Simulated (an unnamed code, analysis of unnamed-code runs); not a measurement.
## The hydrogen interstitial H_i (4-fold void) in YPO4 (I4_1/amd) at charge 0

How does the lattice of YPO4 (I4_1/amd) respond to H_i (4-fold void) at charge 0, and which states lie at the filling edge? The model is a cell of 48 host atoms with 1 H put in.

Main program and level: unnamed code; plane-wave PAW DFT, LDA; relaxation and single points of a defect supercell.

### Step 1. Starting point

The cell holds 49 atoms: 8 Y, 8 P, 32 O and 1 H. Cell: a = 9.052 Å, b = 9.052 Å, c = 9.634 Å, α = 57.9°, β = 57.9°, γ = 64.3°. It derives from YPO4 (space group I4_1/amd). Nearest the centre at fractional (0.839, 0.286, 0.911): H49 at 0.00 Å, O17 at 1.92 Å, O40 at 1.92 Å, O28 at 1.92 Å, O35 at 1.92 Å, Y8 at 2.29 Å, Y1 at 2.29 Å, O44 at 2.73 Å.

Coordinates:

```xyz
49
Lattice="0.0000 6.8120 5.9613 6.8120 0.0000 5.9613 6.8120 6.8120 0.0000" Properties=species:S:1:pos:R:3 pbc="T T T"
Y     0.0000    0.0000    0.0000
Y     3.4060    3.4060    2.9807
Y     6.8120    6.8120    5.9613
Y    10.2180   10.2180    8.9420
Y    10.2180    6.8120    4.4710
Y     6.8120    3.4060    7.4517
Y     3.4060    6.8120    4.4710
Y     6.8120   10.2180    7.4517
P     6.8120    3.4060    4.4710
P    10.2180    6.8120    7.4517
P     6.8120   10.2180    4.4710
P     3.4060    6.8120    7.4517
P     3.4060    3.4060    0.0000
P     6.8120    6.8120    2.9807
P     3.4060    3.4060    5.9613
P     6.8120    6.8120    8.9420
O     6.8120    5.6115    2.0204
O    10.2180    9.0175    5.0011
O     6.8120    5.6115    7.9817
O     3.4060    9.0175    5.0011
O    11.4185    6.8120    6.4914
O     1.2005    3.4060    3.5107
O     4.6065    6.8120    6.4914
O     8.0125   10.2180    9.4721
O     5.6115    3.4060    3.5107
O     9.0175    6.8120    6.4914
O    12.4235   10.2180    9.4721
O     2.2055    6.8120    6.4914
O    10.2180    4.6065    5.0011
O     6.8120    8.0125    2.0204
O     3.4060    4.6065    5.0011
O     6.8120    8.0125    7.9817
O     9.0175    3.4060    6.9216
O     5.6115    6.8120    3.9409
O     9.0175   10.2180    6.9216
O     5.6115    6.8120    9.9022
O     3.4060    1.2005    2.4506
O     6.8120    4.6065    5.4312
O    10.2180    8.0125    8.4119
O     6.8120   11.4185    5.4312
O     6.8120    2.2055    5.4312
O     3.4060    5.6115    2.4506
O     6.8120    9.0175    5.4312
O    10.2180   12.4235    8.4119
O     8.0125    6.8120    3.9409
O     4.6065    3.4060    6.9216
O     8.0125    6.8120    9.9022
O     4.6065   10.2180    6.9216
H     8.1507   11.9210    6.7065
```

Known beforehand: the electronic dielectric constant, (3.21, 3.21, 3.63), and the static one, (8.66, 8.66, 9.87), from a response run on this crystal (DFPT, PBEsol) at that run's own cell.

The cell's shortest repeat is 9.1 Å.

Spin is on, and the cell's moment is fixed at 1 μB.

### Step 2. Relaxing the atoms, LDA

Random displacements of about 0.03 Å break the site symmetry at the start, so that the relaxation can reach a distorted minimum if there is one. Forces are taken at the zone centre alone. The electron count is odd, so at least one spin is unpaired; this run locks the moment at 1 μB.

File q0_M1.relax_smeared/input.yaml:

```yaml
crystal:
  lattice:
    - [0.0, 6.81200322, 5.96132021]
    - [6.81200322, 0.0, 5.96132021]
    - [6.81200322, 6.81200322, 0.0]
  atoms:
    - { symbol: "Y", position: [0.0, 0.0, 0.0] }
    - { symbol: "Y", position: [0.25, 0.25, 0.25] }
    - { symbol: "Y", position: [0.5, 0.5, 0.5] }
    - { symbol: "Y", position: [0.75, 0.75, 0.75] }
    - { symbol: "Y", position: [0.125, 0.625, 0.875] }
    - { symbol: "Y", position: [0.375, 0.875, 0.125] }
    - { symbol: "Y", position: [0.625, 0.125, 0.375] }
    - { symbol: "Y", position: [0.875, 0.375, 0.625] }
    - { symbol: P, position: [0.125, 0.625, 0.375] }
    - { symbol: P, position: [0.375, 0.875, 0.625] }
    - { symbol: P, position: [0.625, 0.125, 0.875] }
    - { symbol: P, position: [0.875, 0.375, 0.125] }
    - { symbol: P, position: [0.0, 0.0, 0.5] }
    - { symbol: P, position: [0.25, 0.25, 0.75] }
    - { symbol: P, position: [0.5, 0.5, 0.0] }
    - { symbol: P, position: [0.75, 0.75, 0.25] }
    - { symbol: O, position: [0.08134623, 0.25757404, 0.74242596] }
    - { symbol: O, position: [0.33134623, 0.50757404, 0.99242596] }
    - { symbol: O, position: [0.58134623, 0.75757404, 0.24242596] }
    - { symbol: O, position: [0.83134623, 0.00757404, 0.49242596] }
    - { symbol: O, position: [0.20634623, 0.88257404, 0.79365377] }
    - { symbol: O, position: [0.45634623, 0.13257404, 0.04365377] }
    - { symbol: O, position: [0.70634623, 0.38257404, 0.29365377] }
    - { symbol: O, position: [0.95634623, 0.63257404, 0.54365377] }
    - { symbol: O, position: [0.13257404, 0.45634623, 0.36742596] }
    - { symbol: O, position: [0.38257404, 0.70634623, 0.61742596] }
    - { symbol: O, position: [0.63257404, 0.95634623, 0.86742596] }
    - { symbol: O, position: [0.88257404, 0.20634623, 0.11742596] }
    - { symbol: O, position: [0.00757404, 0.83134623, 0.66865377] }
    - { symbol: O, position: [0.25757404, 0.08134623, 0.91865377] }
    - { symbol: O, position: [0.50757404, 0.33134623, 0.16865377] }
    - { symbol: O, position: [0.75757404, 0.58134623, 0.41865377] }
    - { symbol: O, position: [0.16865377, 0.99242596, 0.33134623] }
    - { symbol: O, position: [0.41865377, 0.24242596, 0.58134623] }
    - { symbol: O, position: [0.66865377, 0.49242596, 0.83134623] }
    - { symbol: O, position: [0.91865377, 0.74242596, 0.08134623] }
    - { symbol: O, position: [0.04365377, 0.36742596, 0.13257404] }
    - { symbol: O, position: [0.29365377, 0.61742596, 0.38257404] }
    - { symbol: O, position: [0.54365377, 0.86742596, 0.63257404] }
    - { symbol: O, position: [0.79365377, 0.11742596, 0.88257404] }
    - { symbol: O, position: [0.11742596, 0.79365377, 0.20634623] }
    - { symbol: O, position: [0.36742596, 0.04365377, 0.45634623] }
    - { symbol: O, position: [0.61742596, 0.29365377, 0.70634623] }
    - { symbol: O, position: [0.86742596, 0.54365377, 0.95634623] }
    - { symbol: O, position: [0.24242596, 0.41865377, 0.75757404] }
    - { symbol: O, position: [0.49242596, 0.66865377, 0.00757404] }
    - { symbol: O, position: [0.74242596, 0.91865377, 0.25757404] }
    - { symbol: O, position: [0.99242596, 0.16865377, 0.50757404] }
  supercell: [1, 1, 1]
  defects:
    - { interstitial: { symbol: H, position: [0.839241, 0.285759, 0.910759] } }
basis:
  ecutwfc: 420
  xc_grid: 2
hamiltonian:
  xc: lda
kpoints:
  mp_grid: { grid: [1, 1, 1] }
magnetization:
  spin_polarized: true
  initial_magnetization: 1
  spin_locking: { lock_magnetization: hard }
scf:
  occupations: { method: fermi_dirac, width: 0.01 }
  max_iter: 80
output:
  forces: true
  charged_corrections: { epsilon: [3.21, 3.21, 3.63], static_epsilon: [8.66, 8.66, 9.87] }
relax:
  f_tol: 0.01
  max_steps: 80
  random_displacement: { amplitude: 0.03, seed: 2760 }
checkpoint:
  write: "../q0_M1.relax_smeared.run"
  compress: false
  write_wavefunctions: true
  write_every: 100000
```

On the command line:

```
dft run input.yaml --threads 4 --pin off --max-ram 7536MiB --backend cpu --events-out ev --progress --plain --runs-dir out
```

Numbers of over 12 decimals in the logs are rounded to 6 here.

The program printed:

```text
[... repeated set-up lines and file paths are left out, and long positions are rounded to six places ...]
Engine: dft, aarch64-unknown-linux-gnu
Pseudopotentials: kind: paw
Pseudopotential: Y, paw, valence charge 11, recommended cutoff 420 eV (normal), Y.paw
Pseudopotential: P, paw, valence charge 5, recommended cutoff 420 eV (normal), P.paw
Pseudopotential: O, paw, valence charge 6, recommended cutoff 420 eV (normal), O.paw
Pseudopotential: H, paw, valence charge 1, recommended cutoff 420 eV (normal), H.paw
Functional definition: SPW92
  exchange = slater_x
  correlation = pw_c
Crystal: 49 atoms, lattice volume = 553.251 Å³
Basis set: ecut = 420 eV, 10759 PW (Γ), exchange–correlation on 128×128×144 points (8 copies of the dense FFT grid, shifted against one another)
Bands: 210, of which v1, the nominal top of the filled ones, is band 161 counted from 1 (160 counted from 0)
Symmetry: 1 space group operations
k-points: 1
Non-local potential: Y, projectors of the file, l = 0: 3, l = 1: 2, l = 2: 2, l = 3: 1
Non-local potential: P, projectors of the file, l = 0: 2, l = 1: 2, l = 2: 2
Non-local potential: O, projectors of the file, l = 0: 2, l = 1: 2, l = 2: 1
Non-local potential: H, projectors of the file, l = 0: 2, l = 1: 1
PAW form: soft (Blöchl's): semilocal exchange-correlation on the pseudo side does not see the compensation charge
PAW frozen core: Y, regenerated for the run's functional, and the local potential with it (the file was generated under x = pbe(κ = 0.804, μ = 0.219515), c = pbe(β = 0.066725))
PAW frozen core: P, regenerated for the run's functional, and the local potential with it (the file was generated under x = pbe(κ = 0.804, μ = 0.219515), c = pbe(β = 0.066725))
PAW frozen core: O, regenerated for the run's functional, and the local potential with it (the file was generated under x = pbe(κ = 0.804, μ = 0.219515), c = pbe(β = 0.066725))
PAW one-centre angular grid: Y, 590 points (default); XC on 64 Gauss nodes
PAW one-centre angular grid: P, 110 points (default); XC on 64 Gauss nodes
PAW one-centre angular grid: O, 110 points (default); XC on 64 Gauss nodes
PAW one-centre angular grid: H, 110 points (default); XC on 64 Gauss nodes
Initial density: superposition of atomic densities (chi_scale 0.1, normalization cell, long waves kept (reshape's long-wave potential 0.03 eV rms))
Starting moments: Σ|m| = 1 μB on 49 of 49 sites
Initial wavefunctions: pseudopotential atomic-orbital guess
Functional: x = slater, c = lda
SCF iter   1: F=—  HF=-53500.879972 eV  |F-HF|=—  |Δ(HF+E_count)|=         —  Δρ=4.17e-2 (↑4.17e-2 ↓4.10e-2)  dr2=8.90e1  dr2_m=1.90e-1  M=1.000 μB ∫|m|=1.021 μB  β_m=0.30  ethr=3.10e-3  ⟨swp⟩=6.0  Hψ=1704  notcnv=0  defer=18
preconditioner: auto → Resta (q_TF=auto, 2.492 Å⁻¹)  ε∞=4.1  [insulator: Δε(μ)=1.290 eV  Ē_g=15.783 eV  σ=0.010 eV  W_gap=1.00  n_scr=152 (ndim 8)  ℏωp=27.6 eV  f_vac=0.000  D(μ)=0.00/eV (n_scr^D=0)  ε∞_Penn≈4.1]
spin=Collinear: Resta preconditioning applied to the charge; magnetization (m = ρ↑ − ρ↓) channel mixes plain (no charge-response kernel on spin).
SCF iter   2: F=—  HF=-53545.549991 eV  |F-HF|=—  |Δ(HF+E_count)|=    4.47e1  Δρ=2.80e-2 (↑2.80e-2 ↓2.76e-2)  dr2=3.16e1  dr2_m=1.23e-1  M=1.000 μB ∫|m|=1.029 μB  β_m=0.52  ethr=3.10e-3  ⟨swp⟩=3.0  Hψ=696  notcnv=0  defer=88
SCF iter   3: F=—  HF=-53617.655013 eV  |F-HF|=—  |Δ(HF+E_count)|=    7.21e1  Δρ=9.46e-3 (↑9.24e-3 ↓9.46e-3)  dr2=1.30e0  dr2_m=3.19e-2  M=1.000 μB ∫|m|=1.040 μB  β_m=0.65  ethr=3.10e-3  ⟨swp⟩=5.0  Hψ=776  notcnv=0  defer=88
SCF iter   4: F=—  HF=-53623.060559 eV  |F-HF|=—  |Δ(HF+E_count)|=    5.41e0  Δρ=3.90e-3 (↑3.67e-3 ↓3.90e-3)  dr2=3.91e-1  dr2_m=5.76e-3  M=1.000 μB ∫|m|=1.037 μB  β_m=0.71  ethr=4.05e-4  ⟨swp⟩=5.0  Hψ=637  notcnv=0  defer=86
SCF iter   5: F=—  HF=-53623.356143 eV  |F-HF|=—  |Δ(HF+E_count)|=   2.96e-1  Δρ=9.09e-4 (↑9.09e-4 ↓8.92e-4)  dr2=1.77e-2  dr2_m=1.26e-4  M=1.000 μB ∫|m|=1.034 μB  β_m=0.85  ethr=1.22e-4  ⟨swp⟩=3.0  Hψ=639  notcnv=0  defer=86
SCF iter   6: F=—  HF=-53623.371209 eV  |F-HF|=—  |Δ(HF+E_count)|=         —  Δρ=2.99e-4 (↑2.99e-4 ↓2.95e-4)  dr2=1.22e-3  dr2_m=6.53e-7  M=1.000 μB ∫|m|=1.032 μB  β_m=0.85  ethr=5.52e-6  ⟨swp⟩=3.0  Hψ=670  notcnv=0  defer=86
Mixer restart at iter 6: flushing history
SCF iter   7: F=—  HF=-53623.371855 eV  |F-HF|=—  |Δ(HF+E_count)|=   6.46e-4  Δρ=1.74e-4 (↑1.74e-4 ↓1.73e-4)  dr2=4.43e-4  dr2_m=1.79e-7  M=1.000 μB ∫|m|=1.032 μB  β_m=0.72  ethr=3.79e-7  ⟨swp⟩=2.0  Hψ=736  notcnv=0  defer=86
SCF iter   8: F=—  HF=-53623.371870 eV  |F-HF|=—  |Δ(HF+E_count)|=   1.56e-5  Δρ=3.81e-5 (↑3.80e-5 ↓3.81e-5)  dr2=3.19e-5  dr2_m=5.78e-8  M=1.000 μB ∫|m|=1.032 μB  β_m=0.86  ethr=1.38e-7  ⟨swp⟩=2.0  Hψ=660  notcnv=0  defer=86
SCF iter   9: F=—  HF=-53623.371887 eV  |F-HF|=—  |Δ(HF+E_count)|=   1.64e-5  Δρ=8.39e-6 (↑8.39e-6 ↓8.33e-6)  dr2=2.01e-6  dr2_m=8.79e-10  M=1.000 μB ∫|m|=1.032 μB  β_m=0.93  ethr=9.94e-9  ⟨swp⟩=2.5  Hψ=707  notcnv=0  defer=86
SCF iter  10: F=-53623.371887 eV  HF=-53623.371887 eV  |F-HF|=5.16e-7  |Δ(HF+E_count)|=   3.62e-7  Δρ=6.19e-6 (↑6.19e-6 ↓6.12e-6)  dr2=6.24e-7  dr2_m=2.48e-10  M=1.000 μB ∫|m|=1.032 μB  ethr=6.25e-10  ⟨swp⟩=2.0  Hψ=1392  notcnv=0
SCF 1 converged in 10 iterations: F = -53623.371887 eV  dr2 = 6.24e-7
  greatest PAW one-centre occupation: 0.993 electrons in one spin orbital (limit 2), on the Y atom at site 7 (counted from 0), in its partial waves of l = 0
relax step   1: F+E_penalty+E_count = -53623.37188659 eV  Δ(F+E_penalty+E_count) = +0.000e0 eV  max|allowed force component| = 2.724e0 eV/Å  Δτ_max = 0.0000 Å  (10 SCF iters, dr2 threshold 2.50e-6 eV, accepted)
[... the SCF cycles and remarks between the steps are left out from here to the last step ...]
relax step   2: F+E_penalty+E_count = -53623.95938261 eV  Δ(F+E_penalty+E_count) = -5.875e-1 eV  max|allowed force component| = 1.543e0 eV/Å  Δτ_max = 0.1263 Å  (5 SCF iters, dr2 threshold 1.00e-4 eV, accepted)
relax step   3: F+E_penalty+E_count = -53624.23306482 eV  Δ(F+E_penalty+E_count) = -2.737e-1 eV  max|allowed force component| = 2.093e-1 eV/Å  Δτ_max = 0.0824 Å  (5 SCF iters, dr2 threshold 1.00e-4 eV, accepted)
relax step   4: F+E_penalty+E_count = -53624.24014217 eV  Δ(F+E_penalty+E_count) = -7.077e-3 eV  max|allowed force component| = 9.151e-2 eV/Å  Δτ_max = 0.0722 Å  (6 SCF iters, dr2 threshold 2.74e-6 eV, accepted)
relax step   5: F+E_penalty+E_count = -53624.24307674 eV  Δ(F+E_penalty+E_count) = -2.935e-3 eV  max|allowed force component| = 4.332e-2 eV/Å  Δτ_max = 0.0540 Å  (6 SCF iters, dr2 threshold 5.23e-7 eV, accepted)
relax step   6: F+E_penalty+E_count = -53624.24382818 eV  Δ(F+E_penalty+E_count) = -7.514e-4 eV  max|allowed force component| = 7.425e-3 eV/Å  Δτ_max = 0.0141 Å  (5 SCF iters, dr2 threshold 3.59e-7 eV, accepted)
iter 1 solved again at ethr=1.50e-11 eV; its pass at ethr=3.10e-3 eV (dr2=4.82e-8 eV) is discarded
SCF iter   1: F=—  HF=-53624.243828 eV  |F-HF|=—  |Δ(HF+E_count)|=         —  Δρ=1.69e-6 (↑1.41e-6 ↓1.69e-6)  dr2=4.80e-8  dr2_m=2.07e-9  M=1.000 μB ∫|m|=1.032 μB  β_m=0.65  ethr=1.50e-11  ⟨swp⟩=1.0  Hψ=1170  notcnv=0  defer=88
SCF iter   2: F=-53624.243828 eV  HF=-53624.243828 eV  |F-HF|=8.22e-10  |Δ(HF+E_count)|=   1.10e-8  Δρ=8.30e-7 (↑7.13e-7 ↓8.30e-7)  dr2=1.40e-8  dr2_m=4.40e-10  M=1.000 μB ∫|m|=1.032 μB  ethr=1.50e-11  ⟨swp⟩=1.5  Hψ=1041  notcnv=0
SCF 7 converged in 2 iterations: F = -53624.243828 eV  dr2 = 1.40e-8
relax step   7: F+E_penalty+E_count = -53624.24382819 eV  Δ(F+E_penalty+E_count) = -8.215e-9 eV  max|allowed force component| = 7.426e-3 eV/Å  Δτ_max = 0.0000 Å  (2 SCF iters, accepted)
NSCF: frozen V_eff on 1 k-points
the band table was solved once a step of the walk had ended and its energy, with any forces and stress, was formed, with the checks that follow a solve (1988 applications of the Hamiltonian). They found nothing against the state; [...]
SCF converged after 2 iterations
Magnetization: 1.0000 μB (161.0000 up, 160.0000 down)
Absolute magnetization: 1.0331 μB (∫|ρ↑−ρ↓|, with the PAW one-centre terms)
Spin contamination: 0.0018 ħ² per cell (⟨S²⟩ above its minimum at these occupations)
Per-site moments (μB) at R_I (Å): [(0.00772757, 0.934793), (0.000125553, 0.931638), (0.000112569, 0.933438), [... 46 left out ...]
Free energy (F): -53624.243828 eV
Harris-Foulkes:  -53624.243828 eV  (|F-HF|=8.22e-10)
Internal energy: -53624.243828 eV  (E = F + TS)
E sigma→0 (E₀):  -53624.243828 eV
Fermi energy:    9.836049 (↑ 11.004334, ↓ 8.755095) eV
--- Per-component energies (eV) ---
  E_band       = -1117.642932
  E_kinetic    = 8775.344063
  E_local      = -16633.243625  (includes V_loc(G=0)·N_el)
  E_nonlocal   = 2286.469843
  E_hartree    = 5652.275190
  E_xc         = -4236.513819
  E_vxc        = -5129.081264  (∫ρ·V_xc dr)
  E_paw        = -30844.775054  (= ΣΔE_a)
  E_vpaw       = -1721.764511  (= ΣTr[D̂ρ^β])
  E_aug_tail   = 0.081338  (compensation charges beyond the density's cutoff)
  E_ewald      = -18630.558749
  E_core_change = 6.676986  (= ΣΔE_core)
  E_smearing   = -0.000000  (= −TS)
  E_closure    = -0.000000  (closes the sum)
  Σ components = -53624.243828   (vs F -53624.243828, Δ=0.00e0)
--- Forces (eV/Å), atoms counted from 1 ---
  atom   1  Y     -0.00027067     0.00152057    -0.00183658
  atom   2  Y      0.00135468     0.00059836     0.00035992
  [... 5 atoms left out ...]
  atom   8  Y     -0.00081830    -0.00019605     0.00034887
  [... 3 atoms left out ...]
  atom  12  P      0.00086847     0.00055512     0.00021911
  [... 4 atoms left out ...]
  atom  17  O     -0.00272110     0.00158573     0.00045545
  [... 10 atoms left out ...]
  atom  28  O      0.00023394    -0.00223383     0.00198753
  [... 2 atoms left out ...]
  atom  31  O     -0.00308965    -0.00202611     0.00351701
  [... 3 atoms left out ...]
  atom  35  O     -0.00239334     0.00310008     0.00122721
  [... 4 atoms left out ...]
  atom  40  O     -0.00165738    -0.00338338     0.00038344
  [... 3 atoms left out ...]
  atom  44  O     -0.00165278     0.00239151    -0.00221668
  [... 4 atoms left out ...]
  atom  49  H     -0.00282728     0.00103311     0.00033720
  max |Σ_I F_I| component: 5.34e-5 eV/Å
--- Band table (eV) ---
  k-point 0 ↑: bands = ["-32.4987", "-32.4844", "-32.4803", "-32.4747", [... 202 left out ...] "16.5804", "16.6802", "16.8159", "16.8647"]
  k-point 0 ↓: bands = ["-32.4949", "-32.4804", "-32.4773", "-32.4702", [... 202 left out ...] "16.5918", "16.7049", "16.8252", "16.8768"]
--- Relaxed structure (7 steps of the walk, 7 accepted, 0 SCFs on fresh bases) ---
  F+E_penalty+E_count = -53624.24382819 eV   max|allowed force component| = 7.426e-3 eV/Å
  atoms:
    - { symbol: Y, position: [-0.000331, 0.001410, -0.002225] }
    - { symbol: Y, position: [0.250955, 0.248906, 0.250386] }
    [... 5 atoms left out ...]
    - { symbol: Y, position: [0.875665, 0.372588, 0.626347] }
    [... 3 atoms left out ...]
    - { symbol: P, position: [0.877026, 0.373909, 0.128726] }
    [... 4 atoms left out ...]
    - { symbol: O, position: [0.094189, 0.251440, 0.730712] }
    [... 10 atoms left out ...]
    - { symbol: O, position: [0.892507, 0.197267, 0.129474] }
    [... 2 atoms left out ...]
    - { symbol: O, position: [0.511472, 0.331847, 0.163126] }
    [... 3 atoms left out ...]
    - { symbol: O, position: [0.655841, 0.503752, 0.822716] }
    [... 4 atoms left out ...]
    - { symbol: O, position: [0.798616, 0.104815, 0.875874] }
    [... 3 atoms left out ...]
    - { symbol: O, position: [0.868220, 0.537707, 0.957117] }
    [... 4 atoms left out ...]
    - { symbol: H, position: [0.824226, 0.297074, 0.925907] }
```

Run time: 41 s. Hardware: 4 threads of Arm Neoverse V1, shared host; peak memory 1 GiB; 2.6 min of CPU time.

The steps of the relaxation:

```csv
step,energy less that of the first step (eV),largest force component (eV/Å)
1,0.0000,2.7243
2,-0.5875,1.5434
3,-0.8612,0.2093
4,-0.8683,0.0915
5,-0.8712,0.0433
6,-0.8719,0.0074
7,-0.8719,0.0074
```

The atoms that moved most (Å, from the sites as typed, ahead of the random displacement, the mean shift of all atoms taken out):

```csv
atom,dx,dy,dz,length
H49,0.183,0.002,-0.020,0.184
O28,0.023,0.151,0.007,0.153
O35,0.021,-0.145,-0.006,0.147
O40,-0.129,-0.011,-0.043,0.136
O17,-0.119,0.009,0.042,0.127
O27,-0.013,-0.059,-0.041,0.073
O34,-0.011,0.054,0.040,0.068
O37,0.050,0.014,0.032,0.061
```

The largest force component ends at 0.0074 eV/Å, within the tolerance of 0.01 eV/Å. The energy fell by 0.87 eV, counted from the randomly displaced start.

Neighbours of H49 at the end:

```csv
atom,distance (Å)
O28,1.991
O35,1.993
O40,2.163
O17,2.177
Y1,2.382
Y8,2.400
O31,2.538
O44,2.563
```

(Continued in part 2 of 2.)

[Logs are printed without paths, hosts, clocks, repeated set-up lines and the standing remarks that a program may print on its own settings, such as how far it seeks lower states.]

[Hosts, paths, dates, database ids (printed as entryN), source tags and the programs' standing remarks are cut or masked in the printed files.]

[A defect's name tells the site on which it was built; relaxed atoms can leave that site.]

[For some hosts the program warned that the k-mesh of the response run may be too coarse for force constants and the static dielectric constant; such warnings are not shown here.]
